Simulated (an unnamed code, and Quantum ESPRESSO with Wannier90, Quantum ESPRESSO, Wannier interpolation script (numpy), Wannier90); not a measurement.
# NbRu: Hall conductivities by two programs

The same cell of NbRu goes through two programs. Which numbers are robust?

Program: unnamed code, and Quantum ESPRESSO with Wannier90. Level of theory: PBE, plane waves, spinors with spin–orbit coupling; Wannier interpolation. Results are calculated unless marked as measured.

Most raw output is cut from this account.

### 1. Set-up

It takes space group C2/m (No. 12, monoclinic). The conventional cell has a = 4.658 Å, b = 3.274 Å, c = 4.237 Å, α = 90.00°, β = 90.20°, γ = 90.00°. Nb has 4 Ru at 2.68 Å and 4 Nb at 2.85 Å nearest. Ru has 4 Nb at 2.68 Å and 4 Ru at 2.85 Å nearest. Farther neighbours are not listed.

The cell is taken from the Materials Project. The cell comes from a database of computed structures and need not be a phase that has been made.

### 2. SCF on spinors, the unnamed code

Without spin–orbit coupling the spin Hall conductivity of a non-magnetic crystal vanishes, so the run uses two-component states. It also sets the energy scale for the windows of the Wannier step. A path through the zone is solved too, as a test for the model.

File input.yaml:

```yaml
crystal:
  lattice:
    - [2.328933252, -1.637125, 0.0]
    - [2.328933252, 1.637125, 0.0]
    - [-0.0144865691, 0.0, 4.2370870204]
  atoms:
    - { symbol: Nb, position: [0.0, 0.0, 0.0] }
    - { symbol: Ru, position: [0.5, 0.5, 0.5] }
kpoints:
  mp_grid: { grid: [8, 8, 5] }
  band_path:
    path:
      - [0.0, 0.0, 0.0]
      - [-0.3735363265, 0.3735363265, 0.0]
      - [-0.6264636735, -0.3735363265, 0.0]
      - [-0.5, -0.5, 0.0]
      - [0.0, 0.0, 0.0]
      - [-0.5, -0.5, 0.5]
    npoints: 15
scf:
  occupations: { method: fermi_dirac, width: 0.05 }
  n_extra_bands: 25
  max_iter: 120
hamiltonian:
  xc: pbe
  pseudopotentials: { kind: nc_fr }
magnetization:
  noncollinear: true
  spin_orbit: true
basis:
  ecutwfc: 910.0
output:
  write_bands: true
  eigenvalues: true
checkpoint:
  write: ck
```

Started as:

```
$ dft run input.yaml --threads 2 --pin off --max-ram 6144MiB --backend cpu --events-out ev --progress --plain --runs-dir out
```

The job ended after 50 s (2 threads of Arm Neoverse V2, shared host; peak memory 0.76 GiB; 100 s of CPU time).

This step gave:

- Fermi energy: 20.18 eV

The run, held to time reversal, converged; its Fermi energy lies at 20.18 eV on this program's zero.

The cutoff lies under the one recommended for these potentials, to save time; total energies need not be converged at it.

### 3. Wannier functions

The dense sums are done on a tight-binding model made from this coarse mesh. The frozen window covers the Fermi energy, where the model has to be best; the outer window reaches high to give the trial orbitals states to project on.

Trial orbitals: Nb 5s, Nb 5p, Nb 4d, Ru 5s, Ru 5p and Ru 4d (36 spinor functions). The windows are counted from the Fermi energy of the run before: outer to 38.9 eV above it, frozen to 3.0 eV.

input.yaml, the sections that differ from step 2:

```yaml
kpoints:
  mp_grid: { grid: [8, 8, 5] }
checkpoint:
  read: ck
  post_process_only: true
output:
  wannier:
    kmesh: [5, 5, 3]
    projections:
      - { species: Nb, l: s, shell: 5 }
      - { species: Nb, l: p, shell: 5 }
      - { species: Nb, l: d, shell: 4 }
      - { species: Ru, l: s, shell: 5 }
      - { species: Ru, l: p, shell: 5 }
      - { species: Ru, l: d, shell: 4 }
    seedname: w
    disentanglement: { window: [13.03, 59.11], frozen_window: [13.03, 23.18] }
# crystal, scf, hamiltonian, magnetization, basis: as in step 2
```

Elapsed: 97 s, on 2 threads; peak memory 0.74 GiB; 3.2 min of CPU time.

The run warns that some states missed the solver's threshold; the test on the path below shows whether that reached the model.

The run wrote the overlaps, projections and energies for the next step.

### 4. Berry-phase sums

Now the model is summed over the zone. Several meshes show the convergence; the finer ones use the symmetry of the state to skip equivalent points.

A script picks the subspace from the projections, lowers the spread by a short descent, and takes spin and orbital operators from the orthonormalised projections. Pairs of states closer than 0.02 eV are damped in the spin and orbital sums (the key broadening serves the optics alone). Meshes are rounded to multiples of the Wannier mesh, and the results are averaged over the point group, which imposes its zeros and equalities. The tops of the windows are set anew from the energies on the Wannier mesh. 

File berry.in:

```
seed = w
model = projections
fermi_energy = 20.18180
temperature = 300
threads = 2
electrons = 13
meshes = 15 15 9  30 30 18  50 50 30
reduce_mesh = true
outer_window = 13.03 56.78
frozen_window = 13.03 23.18
subspace_iterations = 15
spread_steps = 150
start = atomic
broadening = 0.05
bands_file = bands.tsv
path = 0 0 0  -0.37353633 0.37353633 -0  -0.62646367 -0.37353633 0  -0.5 -0.5 0  0 0 0  -0.5 -0.5 0.5
check_window = 1.5
```

Started as:

```
$ python berry.py berry.in
```

It took 66 s on 2 threads; peak memory 0.52 GiB.

The model follows the run's bands within 1.5 eV of the Fermi energy to 25 meV r.m.s. and 128 meV at worst, inside the 50 and 400 meV that were set as limits.

On the meshes from coarse to fine the spin Hall component z:xy at 300 K reads 252, 144 and 164 (hbar/e) S/cm. The last step changes it by about 12 %, so the sum is not converged.

T = 300 K, mesh [50, 50, 30]. Spin Hall conductivity against shift of the Fermi energy, zero at the neutral filling; values in (hbar/e) S/cm:

```csv
shift of the Fermi energy (eV),z:xy,x:yz,y:zx
-1.50,-186,-591,27.1
-1.40,-212,-478,-164
-1.30,-309,-295,-482
-1.20,-343,-250,-534
-1.10,-332,-257,-424
-1.00,-269,-196,-371
-0.90,-304,-146,-295
-0.80,-282,-122,-303
-0.65,-175,-134,-318
-0.55,-111,-158,-321
-0.45,11.7,-40,-209
-0.35,148,-0.9,-112
-0.25,300,30.2,-77.3
-0.15,301,190,52.5
-0.05,196,330,16.5
0.00,164,412,15.1
0.05,145,415,9.1
0.15,69.5,312,27.8
0.25,-14.9,226,65.7
0.35,-226,135,88.8
0.45,-451,116,73.3
0.55,-407,81.4,28.6
0.65,-305,82.9,-10.8
0.80,-68.6,231,-61.1
0.90,-24.1,145,-24.3
1.00,8.1,84.9,77.8
1.10,23.8,47.1,184
1.20,41.9,56.1,266
1.30,48.1,9,93.4
1.40,116,39.4,31.7
1.50,72.9,79.1,-52.5
```

### 5. SCF on spinors, Quantum ESPRESSO

The second program starts from the same cell.

File scf.in:

```
&control
  calculation = 'scf', prefix = 'w', outdir = './tmp', pseudo_dir = './pseudo'
/
&system
  ibrav = 0, nat = 2, ntyp = 2
  ecutwfc = 85
  occupations = 'smearing', smearing = 'mv', degauss = 0.009996
  nbnd = 55
  noncolin = .true., lspinorb = .true.
/
&electrons
  conv_thr = 1e-09, mixing_beta = 0.4, mixing_mode = 'plain', electron_maxstep = 100
/
CELL_PARAMETERS angstrom
 2.32893325 -1.63712500 0.00000000
 2.32893325 1.63712500 0.00000000
 -0.01448657 0.00000000 4.23708702
ATOMIC_SPECIES
 Nb 1.0 Nb.upf
 Ru 1.0 Ru.upf
ATOMIC_POSITIONS crystal
 Nb 0.00000000 0.00000000 0.00000000
 Ru 0.50000000 0.50000000 0.50000000
K_POINTS automatic
 8 8 5 0 0 0
```

Started as:

```
$ OMP_NUM_THREADS=1 mpirun -n 2 pw.x -nk 2 -in scf.in > scf.out
```

Hardware: 2 MPI ranks.

Read from the output:

| Property | Result |
| --- | --- |
| Fermi energy | 20.18 eV |

The run, held to time reversal, converged; its Fermi energy lies at 20.18 eV on this program's zero.

### 6. States on the Wannier mesh

This interface needs every point of a uniform mesh, without symmetry, and many empty states for the outer window.

File nscf.in:

```
&control
  calculation = 'nscf', prefix = 'w', outdir = './tmp', pseudo_dir = './pseudo', verbosity = 'low'
/
&system
  ibrav = 0, nat = 2, ntyp = 2
  ecutwfc = 85
  occupations = 'smearing', smearing = 'mv', degauss = 0.009996
  nbnd = 90
  noncolin = .true., lspinorb = .true.
  nosym = .true., noinv = .true.
/
&electrons
  conv_thr = 1e-09, mixing_beta = 0.4, mixing_mode = 'plain', electron_maxstep = 100, diago_full_acc = .true.
/
CELL_PARAMETERS angstrom
 2.32893325 -1.63712500 0.00000000
 2.32893325 1.63712500 0.00000000
 -0.01448657 0.00000000 4.23708702
ATOMIC_SPECIES
 Nb 1.0 Nb.upf
 Ru 1.0 Ru.upf
ATOMIC_POSITIONS crystal
 Nb 0.00000000 0.00000000 0.00000000
 Ru 0.50000000 0.50000000 0.50000000
K_POINTS crystal
75
 0.0000000000 0.0000000000 0.0000000000 0.01333333
 0.0000000000 0.0000000000 0.3333333333 0.01333333
 0.0000000000 0.0000000000 0.6666666667 0.01333333
 ... (the rest of the uniform mesh)
```

Started as:

```
$ OMP_NUM_THREADS=1 mpirun -n 2 pw.x -nk 2 -in nscf.in > nscf.out
```

### 7. The interface to Wannier90

Overlaps between neighbouring points give spreads and the position operator; the spin matrices serve the spin current.

File pw2wan.in:

```
&inputpp
  outdir = './tmp', prefix = 'w', seedname = 'w'
  write_mmn = .true., write_amn = .true., write_spn = .true., spn_formatted = .true.
/
```

Started as:

```
$ OMP_NUM_THREADS=1 mpirun -n 2 pw2wannier90.x -in pw2wan.in > pw2wannier90.out
```

Hardware: 2 MPI ranks.

### 8. Wannier90

The subspace is chosen for smoothness across the zone with the frozen states kept; with no localisation steps the functions are the projections of the trial orbitals on that subspace.

File w.win:

```
num_wann = 36
num_bands = 74
exclude_bands = 1-16
dis_win_max = 61.29
dis_froz_max = 23.18
dis_num_iter = 100
dis_conv_tol = 1e-7
dis_mix_ratio = 0.8
num_iter = 0
conv_tol = 1e-6
conv_window = 4
num_print_cycles = 50
guiding_centres = true
spinors = true
spn_formatted = true
write_u_matrices = true
begin projections
f=0.000000,0.000000,0.000000:s;p;d
f=0.500000,0.500000,0.500000:s;p;d
end projections
begin unit_cell_cart
ang
 2.32893325 -1.63712500 0.00000000
 2.32893325 1.63712500 0.00000000
 -0.01448657 0.00000000 4.23708702
end unit_cell_cart
begin atoms_frac
Nb 0.00000000 0.00000000 0.00000000
Ru 0.50000000 0.50000000 0.50000000
end atoms_frac
mp_grid = 5 5 3
begin kpoints
 0.0000000000 0.0000000000 0.0000000000
 0.0000000000 0.0000000000 0.3333333333
 0.0000000000 0.0000000000 0.6666666667
 ... (the rest of the uniform mesh)
end kpoints
```

Started as:

```
$ OMP_NUM_THREADS=1 mpirun -n 2 wannier90.x w > wannier90.out
```

Wannier90's subspace iteration was stopped at its cap, which is common practice; the check of the interpolation is the first test of the model.

Numbers from this step:

| Item | Value |
| --- | --- |
| gauge-invariant spread | 31.48 Å² |
| diagonal spread | 4.44e-4 Å² |
| off-diagonal spread | 21.90 Å² |
| total spread | 53.39 Å² |

Interpolated by postw90 (geninterp) along a path through the zone, the model misses the run's bands near the Fermi energy by 17 meV r.m.s. (74 meV at most).

### 9. Berry-phase sums

The same sums are made on Wannier90's model.

A script takes Wannier90's subspace and gauge as they are, with no iterations of its own, and reads the exact spin matrices. Pairs of states closer than 0.02 eV are damped in the spin and orbital sums (the key broadening serves the optics alone). Meshes are rounded to multiples of the Wannier mesh, and the results are averaged over the point group, which imposes its zeros and equalities. 

File berry.in:

```
seed = w
model = wannier90
reduce_mesh = true
fermi_energy = 20.17937
temperature = 300
threads = 2
electrons = 13
meshes = 15 15 9  30 30 18  50 50 30
outer_window = 12.98 61.29
frozen_window = 12.98 23.18
broadening = 0.1
```

Started as:

```
$ python berry.py berry.in
```

It took 42 s on 2 threads; peak memory 0.42 GiB; 80 s of CPU time.

The model follows the run's bands within 1.5 eV of the Fermi energy to 17 meV r.m.s. and 74 meV at worst, inside the 50 and 400 meV that were set as limits.

On the meshes from coarse to fine the spin Hall component z:xy at 300 K reads 247, 110 and 132 (hbar/e) S/cm. The last step changes it by about 17 %, so the sum is not converged.

### 10. Side by side

Potentials: norm-conserving in the unnamed code, norm-conserving in Quantum ESPRESSO (the same PseudoDojo files). Cutoffs 910 and 1156.5 eV, self-consistent meshes 8×8×5 and 8×8×5, smearing 0.05 and 0.136 eV.

```csv
quantity,unnamed code,Quantum ESPRESSO
spin Hall conductivity ((hbar/e) S/cm),164,132
"miss along the path near the Fermi energy, r.m.s. (eV)",0.02481,0.0174
```

The runs together, line x:yz. Table of spin Hall conductivity, x:yz by shift of the Fermi energy, zero at the neutral filling; values in (hbar/e) S/cm:

```csv
shift of the Fermi energy (eV),unnamed code,Quantum ESPRESSO
-1.50,-591,-595
-1.40,-478,-460
-1.30,-295,-300
-1.20,-250,-268
-1.10,-257,-267
-1.00,-196,-252
-0.90,-146,-162
-0.80,-122,-112
-0.65,-134,-140
-0.55,-158,-127
-0.45,-40,-54.7
-0.35,-0.9,-9.4
-0.25,30.2,34.8
-0.15,190,150
-0.05,330,326
0.00,412,401
0.05,415,416
0.15,312,310
0.25,226,200
0.35,135,146
0.45,116,126
0.55,81.4,105
0.65,82.9,88.9
0.80,231,226
0.90,145,147
1.00,84.9,89
1.10,47.1,57.6
1.20,56.1,68.6
1.30,9,40.6
1.40,39.4,37.3
1.50,79.1,78.7
```

### 11. Outcome

| Quantity | Value |
| --- | --- |
| spin Hall conductivity, the unnamed code | 164 (hbar/e) S/cm |
| spin Hall conductivity, Quantum ESPRESSO | 132 (hbar/e) S/cm |

**Reading.** The spin Hall conductivities, 164 and 132, differ by 20 % of the larger, more than the last mesh step of either sum. The cause can lie in the models or in the self-consistent states themselves; these runs don't tell which. In doubt for the unnamed code: the spin Hall value (not converged in the mesh; on the coarsest mesh the averaging over the point group removed a part that isn't small against it). In doubt for Quantum ESPRESSO: the spin Hall value (not converged in the mesh; on the coarsest mesh the averaging over the point group removed a part that isn't small against it). Over the scan the two curves (x:yz) lie furthest apart at a shift of -1.00 eV (-196 against -252), which is 9.5 % of the larger curve's peak. Both models are summed by one script on like meshes, so this tests the states and the Wannier functions, not the sum. The spin operators differ too: projected for the unnamed code, exact for Quantum ESPRESSO. postw90, at 0 K, on coarse meshes and at the typed Fermi energy, gives a spin Hall component z:xy of 163 on 15×15×9; sums at 0 K on such meshes scatter, so these are rough checks. Only the intrinsic part is computed; wherever there are carriers, scattering adds side-jump and skew parts of either sign. The cell comes from a database of computed structures and need not be a phase that has been made.

[Logs and program files are shortened in this print: banners, set-up blocks, solver, clock and traceback lines can be left out without a mark of their own.]

[Logs are printed without paths, hosts, clocks, repeated set-up lines and the standing remarks that a program may print on its own settings, such as how far it seeks lower states.]

[Hosts, paths, dates, database ids (printed as entryN), source tags and the programs' standing remarks are cut or masked in the printed files.]

[Where a cell is said to come from a database of computed structures, the database is the Materials Project.]

[Lattice constants of own cells that a recipe calls measured were typed without a cited source.]

[This study's Quantum ESPRESSO runs used version 7.5.]
